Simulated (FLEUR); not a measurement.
## Magnetic state of FeI2 from several starts

Wanted: the moments of FeI2 and the energy of each order that was tried.

Program: FLEUR MaX-R8.1. Level of theory: PBE with U = 4.5 eV on Fe d; all-electron FLAPW, Dirac cores, scalar-relativistic bands. Results are calculated unless marked as measured.

The database entry behind the starting cell has ideal inner coordinates that were not refined, so it need not match the best structure at ambient conditions.

## 1. The starting structure

The structure is trigonal, space group P-3m1 (No. 164). The conventional cell has a = 4.040 Å, b = 4.040 Å, c = 6.750 Å, α = 90.00°, β = 90.00°, γ = 120.00°. Nearest to Fe lie 6 I at 2.88 Å. I has 3 Fe at 2.88 Å nearest. Farther neighbours and most contacts between anions are not listed.

Coordinates:

```
Fe I
1.0
     4.04000    0.00000    0.00000
    -2.02000    3.49874    0.00000
     0.00000    0.00000    6.75000
Fe I
1 2
Cartesian
  0.0000 0.0000 0.0000
  0.0000 2.3325 1.6875
  2.0200 1.1662 5.0625
```

## 2. Start 1: ferro +

The parallel start comes first: it shows whether parallel moments hold. The U counters the self-interaction that shrinks the moments of a localised shell.

inpgen writes inp.xml from crystal.txt; cutoffs, mixing, functional, smearing and local orbitals are then set in the file. The k list default-1 (kpts.xml, not shown) is a Γ-centred 6×6×6 mesh; where the ranks do not divide the number of points, some are split in two of half the weight.

inp.xml reads:

```
<?xml version="1.0" encoding="UTF-8" standalone="no"?>
<fleurInput fleurInputVersion="0.39">
   <comment>
      FeI2
   </comment>
   <calculationSetup>
      <cutoffs Kmax="3.6" Gmax="10.8" GmaxXC="10.8" numbands="0"/>
      <scfLoop itmax="120" minDistance="0.0001" maxIterBroyd="15" imix="Anderson" alpha="0.05" precondParam="0.0" spinf="2.0" sdNocoIR="T"/>
      <coreElectrons ctail="T" frcor="F" kcrel="0" coretail_lmax="0"/>
      <xcFunctional name="pbe" relativisticCorrections="F"/>
      <magnetism jspins="2"/>
      <soc l_soc="F" theta="0.0" phi="0.0" spav="F"/>
      <expertModes spex="0" secvar="F"/>
      <geometryOptimization l_f="F" forcealpha="1.0" forcemix="BFGS" epsdisp="0.00001" epsforce="0.00001"/>
      <ldaU l_linMix="F" mixParam="0.05" spinf="1.0"/>
   </calculationSetup>
   <cell>
      <bzIntegration valenceElectrons="50.0" mode="hist" fermiSmearingEnergy="0.00183747">
         <kPointListSelection listName="default-1"/>
         <xi:include xmlns:xi="http://www.w3.org/2001/XInclude" href="kpts.xml"> </xi:include>
      </bzIntegration>
      <xi:include xmlns:xi="http://www.w3.org/2001/XInclude" href="sym.xml"> </xi:include>
      <bulkLattice scale="1.0">
         <bravaisMatrix>
            <row-1>    7.6344935434028969     0.0000000000000000     0.0000000000000000</row-1>
            <row-2>   -3.8172467716920000     6.6116653536193546     0.0000000000000000</row-2>
            <row-3>    0.0000000000000000     0.0000000000000000    12.7556513410499992</row-3>
         </bravaisMatrix>
      </bulkLattice>
   </cell>
   <atomSpecies>
      <species name="Iron (Fe) 4.000" element="Fe" atomicNumber="26">
         <mtSphere radius="2.65" gridPoints="877" logIncrement="0.014"/>
         <atomicCutoffs lmax="10" lnonsphr="8"/>
         <electronConfig flipSpins="F">
            <coreConfig>(1s1/2) (2s1/2) (2p1/2) (2p3/2)</coreConfig>
            <valenceConfig>(3s1/2) (3p1/2) (3p3/2) (4s1/2) (3d3/2) (3d5/2)</valenceConfig>
            <stateOccupation state="(3d3/2)" spinUp="2.0" spinDown="0.4"/>
            <stateOccupation state="(3d5/2)" spinUp="3.0" spinDown="0.6"/>
         </electronConfig>
         <energyParameters s="4" p="4" d="3" f="4"/>
         <ldaU l="2" U="4.5" J="0.0" l_amf="F"/>
         <lo type="SCLO" l="0" n="3" eDeriv="0"/>
         <lo type="SCLO" l="1" n="3" eDeriv="0"/>
      </species>
      <species name="Iodine (I)" element="I" atomicNumber="53">
         <mtSphere radius="2.65" gridPoints="877" logIncrement="0.015"/>
         <atomicCutoffs lmax="10" lnonsphr="8"/>
         <electronConfig flipSpins="F">
            <coreConfig>(1s1/2) (2s1/2) (2p1/2) (2p3/2) (3s1/2) (3p1/2) (3p3/2) (4s1/2) (3d3/2) (3d5/2) (4p1/2) (4p3/2)</coreConfig>
            <valenceConfig>(5s1/2) (4d3/2) (4d5/2) (5p1/2) (5p3/2)</valenceConfig>
            <stateOccupation state="(5p1/2)" spinUp="0.833333" spinDown="0.833333"/>
            <stateOccupation state="(5p3/2)" spinUp="1.666667" spinDown="1.666667"/>
         </electronConfig>
         <energyParameters s="5" p="5" d="5" f="4"/>
         <lo type="SCLO" l="2" n="4" eDeriv="0"/>
      </species>
   </atomSpecies>
   <atomGroups>
      <atomGroup species="Iron (Fe) 4.000">
         <relPos label="                   1">.0000000000 .0000000000 .0000000000</relPos>
         <force calculate="T" relaxXYZ="TTT"/>
      </atomGroup>
      <atomGroup species="Iodine (I)">
         <relPos label="                   2">1.000/3.000 -1.000/3.000 1.000/4.000</relPos>
         <relPos label="                   3">-1.000/3.000 1.000/3.000 -1.000/4.000</relPos>
         <force calculate="T" relaxXYZ="TTT"/>
      </atomGroup>
   </atomGroups>
   <output dos="F" band="F" slice="F">
      <bandDOS minEnergy="-.5*Htr" maxEnergy="0.5*Htr" sigma="0.015" storeEVData="T"/>
      <plotting iplot="0" polar="F">
         <plot TwoD="T" vec1="  1.0  0.0  0.0" vec2="  0.0  1.0  0.0" vec3="  0.0  0.0  1.0" zero="  0.0  0.0  0.0" file="plot"/>
      </plotting>
      <moessbauerParams electricFieldGradient="F" isomerShift="F" coreHyperfine="F" valenceHyperfine="F"/>
   </output>
</fleurInput>
```

crystal.txt reads:

```
FeI2
&input film=F cartesian=F /
4.04000000001  0.00000000000  0.00000000000
-2.02000000000  3.49874263130  0.00000000000
0.00000000000  0.00000000000  6.75000000000
1.8897261246
1.0 1.0 1.0

3
26 0.00000000000  0.00000000000  0.00000000000 : 4.000
53 0.33333333333  0.66666666667  0.25000000000
53 0.66666666667  0.33333333333  0.75000000000

&kpt div1=6 div2=6 div3=6 gamma=T /
```

Run with:

```
$ OMP_NUM_THREADS=1 inpgen -f crystal.txt > inpgen.log  # inp.xml is then edited as shown
$ OMP_NUM_THREADS=1 mpirun -n 8 fleur_MPI > fleur.log
```

What it wrote:

```text
Welcome to FLEUR        (www.flapw.de)
      MaX-Release 8.1          (www.max-centre.eu)

 ========== k-point set info ==========
 Selected k-point list: default-1
 k-point list type: mesh
 0 x 0 x 0
 Number of k points: 40

 ------------Calculation Setup---------------------------
 Number of MPI-tasks      :            8
 Number of PE/node        :            8
 Number of OMP-threads    :            1
 k-points in parallel     :            8
 pe's per k-point         :            1
 No of k-point loops      :            5
 Eigenvalue solver        :       lapack
 Number of basis functions:          567
 Approximate size of matrices (H+S) per k-point:         0.005 GB
 --------------------------------------------------------
 no density matrix found ... skipping LDA+U
 Reset of history
 Iteration:     1   Distance:       6.43943028 me/bohr^3
 Iteration:     2   Distance:       4.51607398 me/bohr^3
 Iteration:     3   Distance:       4.28440546 me/bohr^3
 Iteration:     4   Distance:       4.04558927 me/bohr^3
 Iteration:     5   Distance:       3.93907907 me/bohr^3
 Iteration:     6   Distance:       1.53253827 me/bohr^3
 Iteration:     7   Distance:       1.50070019 me/bohr^3
 Iteration:     8   Distance:       0.68554462 me/bohr^3
 Iteration:     9   Distance:       0.39073509 me/bohr^3
 Iteration:    10   Distance:       0.34083605 me/bohr^3
 Iteration:    11   Distance:       0.23089708 me/bohr^3
 Iteration:    12   Distance:       0.07954952 me/bohr^3
 Iteration:    13   Distance:       0.09631426 me/bohr^3
 Iteration:    14   Distance:       0.08644355 me/bohr^3
 Iteration:    15   Distance:       0.03052348 me/bohr^3
 Iteration:    16   Distance:       0.02023335 me/bohr^3
 Iteration:    17   Distance:       0.02224203 me/bohr^3
 Iteration:    18   Distance:       0.01842053 me/bohr^3
 Iteration:    19   Distance:       0.01854622 me/bohr^3
 Iteration:    20   Distance:       0.00808198 me/bohr^3
 Iteration:    21   Distance:       0.01082666 me/bohr^3
 Iteration:    22   Distance:       0.02669853 me/bohr^3
 Iteration:    23   Distance:       0.00242971 me/bohr^3
 Iteration:    24   Distance:       0.00239027 me/bohr^3
 Iteration:    25   Distance:       0.00127426 me/bohr^3
 Iteration:    26   Distance:       0.00033384 me/bohr^3
 Iteration:    27   Distance:       0.00087957 me/bohr^3
 Iteration:    28   Distance:       0.00003818 me/bohr^3

 ********************************************************************
 Run finished successfully
 Stop message:
   all done
 ********************************************************************

--- out.xml (last complete iteration) ---
<iteration numberForCurrentRun="   28" overallNumber="   28">
         [... left out ...]
         <bandgap value="0.0784077735" units="eV"/>
         <sumValenceSingleParticleEnergies value="-46.9245802011" units="Htr"/>
         <FermiEnergy value="0.1861233018" units="Htr"/>
         <valenceDensity>
            <mtCharges spin="1">
               <mtCharge atomType="1" total="9.3324366" s="1.2105736" p="3.2010063" d="4.9019354" f="0.0152802"/>
               <mtCharge atomType="2" total="7.6065171" s="0.8430771" p="1.7458149" d="5.0121761" f="0.0042483"/>
            </mtCharges>
            <mtCharges spin="2">
               <mtCharge atomType="1" total="5.6156079" s="1.1769662" p="3.1773111" d="1.2435663" f="0.0142912"/>
               <mtCharge atomType="2" total="7.4920204" s="0.8385361" p="1.6348513" d="5.0144154" f="0.0036116"/>
            </mtCharges>
            <spinDependentCharge spin="1" total="27.0000000" interstitial="2.4545292" mtSpheres="24.5454708"/>
            <spinDependentCharge spin="2" total="23.0000000" interstitial="2.4003513" mtSpheres="20.5996487"/>
            <totalCharge value="50.0000000000"/>
         </valenceDensity>
         [... left out ...]
         <allElectronCharges>
            <spinDependentCharge spin="1" total="68.0000000" interstitial="2.4546760" mtSpheres="65.5453240"/>
            <spinDependentCharge spin="2" total="64.0000000" interstitial="2.4004975" mtSpheres="61.5995024"/>
            <totalCharge value="131.9999999801"/>
         </allElectronCharges>
         <magneticMomentsInMTSpheres units="muBohr">
            <globalMagMoment atomType="1" vec="0.00000   0.00000   3.71683"/>
            <localMagMoment atomType="1" vec="0.00000   0.00000   3.71683"/>
            <globalMagMoment atomType="2" vec="0.00000   0.00000   0.11450"/>
            <localMagMoment atomType="2" vec="0.00000   0.00000   0.11450"/>
         </magneticMomentsInMTSpheres>
         <moessbauerParams unitsHFF="kG" unitsIS="e/bohr^3" unitsEFG="Htr/bohr^2">
         </moessbauerParams>
         <totalEnergy value="   -15510.8603913399" units="Htr">
            <sumOfEigenvalues value="    -9414.7283540512">
               <coreElectrons value="-9367.8037738501"/>
               <valenceElectrons value="-46.9245802011"/>
            </sumOfEigenvalues>
            <densityCoulombPotentialIntegral value="-25249.3533244006"/>
            <densityEffectivePotentialIntegral value="-25796.3138948821"/>
            <chargeDenXCDenIntegral value="-419.3009662770"/>
            <FockExchangeEnergyValence value="0.0000000000"/>
            <FockExchangeEnergyCore value="0.0000000000"/>
            <atomTypeDependentContributions atomType="1">
               <electronNucleiInteractionDifferentMTs value="1519.7759576416"/>
               <MadelungTerm value="-7.7414631541"/>
            </atomTypeDependentContributions>
            <atomTypeDependentContributions atomType="2">
               <electronNucleiInteractionDifferentMTs value="17273.2776514416"/>
               <MadelungTerm value="-48.1012219505"/>
            </atomTypeDependentContributions>
            <dftUCorrection value="-0.4279904943"/>
            <tkbTimesEntropy value="0.0008985561"/>
            <freeEnergy value="-15510.8612898959"/>
            <extrapolationTo0K value="-15510.8608406179"/>
         </totalEnergy>
         <ldaUDensityMatrix>
            <densityMatrixFor spin="1" atomType="1" uIndex="1" l="2" U="4.50000000" J="0.00000000">
               (+0.97899,+0.00000) (+0.00000,+0.00000) (+0.00000,+0.00000) (+0.00000,+0.01178) (+0.00000,+0.00000)
               (+0.00000,+0.00000) (+0.98717,+0.00000) (+0.00000,+0.00000) (+0.00000,+0.00000) (+0.00000,-0.01178)
               (+0.00000,+0.00000) (+0.00000,+0.00000) (+0.96960,+0.00000) (+0.00000,+0.00000) (+0.00000,+0.00000)
               (+0.00000,-0.01178) (+0.00000,+0.00000) (+0.00000,+0.00000) (+0.98717,+0.00000) (+0.00000,+0.00000)
               (+0.00000,+0.00000) (+0.00000,+0.01178) (+0.00000,+0.00000) (+0.00000,+0.00000) (+0.97899,+0.00000)
            </densityMatrixFor>
            <densityMatrixFor spin="2" atomType="1" uIndex="1" l="2" U="4.50000000" J="0.00000000">
               (+0.16464,+0.00000) (+0.00000,+0.00000) (+0.00000,+0.00000) (+0.00000,-0.09074) (+0.00000,+0.00000)
               (+0.00000,+0.00000) (+0.27976,+0.00000) (+0.00000,+0.00000) (+0.00000,+0.00000) (+0.00000,+0.09074)
               (+0.00000,+0.00000) (+0.00000,+0.00000) (+0.35477,+0.00000) (+0.00000,+0.00000) (+0.00000,+0.00000)
               (+0.00000,+0.09074) (+0.00000,+0.00000) (+0.00000,+0.00000) (+0.27976,+0.00000) (+0.00000,+0.00000)
               (+0.00000,+0.00000) (+0.00000,-0.09074) (+0.00000,+0.00000) (+0.00000,+0.00000) (+0.16464,+0.00000)
            </densityMatrixFor>
         </ldaUDensityMatrix>
         <ldaUDensityMatrixConvergence>
            <distance spin="1" distance="0.000000"/>
            <distance spin="2" distance="0.000006"/>
         </ldaUDensityMatrixConvergence>
         <densityConvergence units="me/bohr^3">
            <chargeDensity spin="1" distance="0.0000105653"/>
            <chargeDensity spin="2" distance="0.0000361364"/>
            <overallChargeDensity distance="0.0000381843"/>
            <spinDensity distance="0.0000371063"/>
         </densityConvergence>
      </iteration>
```

The job ended after 30 s (8 MPI ranks of Intel Xeon 6975P-C (Granite Rapids), shared host; peak memory 0.57 GiB; 4 min of CPU time).

Spin moment in the muffin-tin sphere by atom:

```tsv
atom	spin moment in the muffin-tin sphere (μB)
Fe1	3.72
I2	0.11
I3	0.11
```

Read from the output:

```
free energy                                                       : -422072.0376 eV
program's band gap on this mesh (in a metal only a level spacing) : 0.07841 eV
magnetization                                                     : 4 μB
final state                                                       : ferromagnetic
```

After 28 cycles the largest moment stands at 3.72 μB.

## 3. Start 2: antiferro q=(0,1/2,0) +-

Reversing part of the moments tests the sign of the couplings between them.

This order needs a doubled cell of 6 atoms. The mesh is halved along the doubled vector, so that both cells sample the same points. The k list default-1 (kpts.xml, not shown) is a Γ-centred 6×3×6 mesh.

inp.xml, as its differences from that of step 2:

```diff
@@ -17,3 +17,3 @@
    <cell>
-      <bzIntegration valenceElectrons="50.0" mode="hist" fermiSmearingEnergy="0.00183747">
+      <bzIntegration valenceElectrons="100.0" mode="hist" fermiSmearingEnergy="0.00183747">
          <kPointListSelection listName="default-1"/>
@@ -24,4 +24,4 @@
          <bravaisMatrix>
-            <row-1>    7.6344935434028969     0.0000000000000000     0.0000000000000000</row-1>
-            <row-2>   -3.8172467716920000     6.6116653536193546     0.0000000000000000</row-2>
+            <row-1>    7.6344935433840000     0.0000000000000000     0.0000000000000000</row-1>
+            <row-2>   -7.6344935433840000    13.2233307072387092     0.0000000000000000</row-2>
             <row-3>    0.0000000000000000     0.0000000000000000    12.7556513410499992</row-3>
@@ -39,2 +39,16 @@
             <stateOccupation state="(3d5/2)" spinUp="3.0" spinDown="0.6"/>
+         </electronConfig>
+         <energyParameters s="4" p="4" d="3" f="4"/>
+         <ldaU l="2" U="4.5" J="0.0" l_amf="F"/>
+         <lo type="SCLO" l="0" n="3" eDeriv="0"/>
+         <lo type="SCLO" l="1" n="3" eDeriv="0"/>
+      </species>
+      <species name="Iron (Fe) -4.000" element="Fe" atomicNumber="26">
+         <mtSphere radius="2.65" gridPoints="877" logIncrement="0.014"/>
+         <atomicCutoffs lmax="10" lnonsphr="8"/>
+         <electronConfig flipSpins="F">
+            <coreConfig>(1s1/2) (2s1/2) (2p1/2) (2p3/2)</coreConfig>
+            <valenceConfig>(3s1/2) (3p1/2) (3p3/2) (4s1/2) (3d3/2) (3d5/2)</valenceConfig>
+            <stateOccupation state="(3d3/2)" spinUp="0.4" spinDown="2.0"/>
+            <stateOccupation state="(3d5/2)" spinUp="0.6" spinDown="3.0"/>
          </electronConfig>
@@ -63,5 +77,14 @@
       </atomGroup>
+      <atomGroup species="Iron (Fe) -4.000">
+         <relPos label="                   2">.0000000000 1.000/2.000 .0000000000</relPos>
+         <force calculate="T" relaxXYZ="TTT"/>
+      </atomGroup>
       <atomGroup species="Iodine (I)">
-         <relPos label="                   2">1.000/3.000 -1.000/3.000 1.000/4.000</relPos>
-         <relPos label="                   3">-1.000/3.000 1.000/3.000 -1.000/4.000</relPos>
+         <relPos label="                   3">1.000/3.000 1.000/3.000 1.000/4.000</relPos>
+         <relPos label="                   6">-1.000/3.000 -1.000/3.000 -1.000/4.000</relPos>
+         <force calculate="T" relaxXYZ="TTT"/>
+      </atomGroup>
+      <atomGroup species="Iodine (I)">
+         <relPos label="                   4">1.000/3.000 -1.000/6.000 1.000/4.000</relPos>
+         <relPos label="                   5">-1.000/3.000 1.000/6.000 -1.000/4.000</relPos>
          <force calculate="T" relaxXYZ="TTT"/>
```

crystal.txt reads:

```
FeI2
&input film=F cartesian=F /
4.04000000000  0.00000000000  0.00000000000
-4.04000000000  6.99748526260  0.00000000000
0.00000000000  0.00000000000  6.75000000000
1.8897261246
1.0 1.0 1.0

6
26 0.00000000000  0.00000000000  0.00000000000 : 4.000
26 0.00000000000  0.50000000000  0.00000000000 : -4.000
53 0.33333333340  0.33333333340  0.25000000000
53 0.33333333335  0.83333333335  0.25000000000
53 0.66666666665  0.16666666665  0.75000000000
53 0.66666666660  0.66666666660  0.75000000000

&kpt div1=6 div2=3 div3=6 gamma=T /
```

What it wrote:

```text
[banner, memory and clock lines left out]
Welcome to FLEUR        (www.flapw.de)
      MaX-Release 8.1          (www.max-centre.eu)

 ========== k-point set info ==========
 Selected k-point list: default-1
 k-point list type: mesh
 6 x 3 x 6
 Number of k points: 56

 [... set-up left out ...]
 no density matrix found ... skipping LDA+U
 Reset of history
 Iteration:     1   Distance:       7.78117526 me/bohr^3
 Iteration:     2   Distance:       5.88121190 me/bohr^3
 Iteration:     3   Distance:       5.76314335 me/bohr^3
 Iteration:     4   Distance:       5.67185137 me/bohr^3
 Iteration:     5   Distance:       5.17591010 me/bohr^3
 Iteration:     6   Distance:       5.19806336 me/bohr^3
 Iteration:     7   Distance:       3.65921176 me/bohr^3
 Iteration:     8   Distance:       3.35288858 me/bohr^3
[... lines left out ...]
 Invalid elements in DFT+U matrix after mixing:
 Reset of history
[... 100 iterations left out ...]
[... lines left out ...]
 Iteration:   115   Distance:       0.11562219 me/bohr^3
 Iteration:   116   Distance:       0.10177184 me/bohr^3
 Iteration:   117   Distance:       0.10728141 me/bohr^3
 Iteration:   118   Distance:       0.16989881 me/bohr^3
 Iteration:   119   Distance:       0.20131933 me/bohr^3
 Iteration:   120   Distance:       0.20135727 me/bohr^3

 ********************************************************************
 Run finished successfully
 Stop message:
   all done
 ********************************************************************

--- out.xml (last complete iteration) ---
<iteration numberForCurrentRun="  120" overallNumber="  120">
         [... left out ...]
         <bandgap value="0.0036799149" units="eV"/>
         <sumValenceSingleParticleEnergies value="-93.5117627493" units="Htr"/>
         <FermiEnergy value="0.1654178231" units="Htr"/>
         [... left out ...]
         <magneticMomentsInMTSpheres units="muBohr">
            <globalMagMoment atomType="1" vec="0.00000   0.00000   3.64460"/>
            <globalMagMoment atomType="2" vec="0.00000   0.00000  -3.65206"/>
            <globalMagMoment atomType="3" vec="0.00000   0.00000  -0.01317"/>
            <globalMagMoment atomType="4" vec="0.00000   0.00000   0.01263"/>
         </magneticMomentsInMTSpheres>
         [... left out ...]
         <totalEnergy value="   -31021.7441163437" units="Htr">
            <sumOfEigenvalues value="   -18828.7983984273">
               <coreElectrons value="-18735.2866356779"/>
               <valenceElectrons value="-93.5117627493"/>
            </sumOfEigenvalues>
         [... left out ...]
            <freeEnergy value="-31021.7468940590"/>
            <extrapolationTo0K value="-31021.7455052013"/>
         </totalEnergy>
         [... left out ...]
         <ldaUDensityMatrixConvergence>
            <distance spin="1" distance="0.069055"/>
            <distance spin="2" distance="0.034330"/>
         </ldaUDensityMatrixConvergence>
         <densityConvergence units="me/bohr^3">
            <chargeDensity spin="1" distance="0.1827558984"/>
            <chargeDensity spin="2" distance="0.0821104217"/>
            <overallChargeDensity distance="0.2013572652"/>
            <spinDensity distance="0.1993462597"/>
         </densityConvergence>
      </iteration>
```

Wall time 16 min (8 MPI ranks); peak memory 1.8 GiB.

The run stopped without converging, so none of its numbers is a property of the system.

After 120 cycles the density distance stands at 0.20 me/bohr³, above the threshold of 0.0001.

[end of part 1 of 2]

[Logs and program files are shortened in this print: banners, set-up blocks, solver, clock and traceback lines can be left out without a mark of their own.]

[Logs are printed without paths, hosts, clocks, repeated set-up lines and the standing remarks that a program may print on its own settings, such as how far it seeks lower states.]

[Hosts, paths, dates, database ids (printed as entryN), source tags and the programs' standing remarks are cut or masked in the printed files.]

[Where a cell is said to come from a database of computed structures, the database is the Materials Project.]
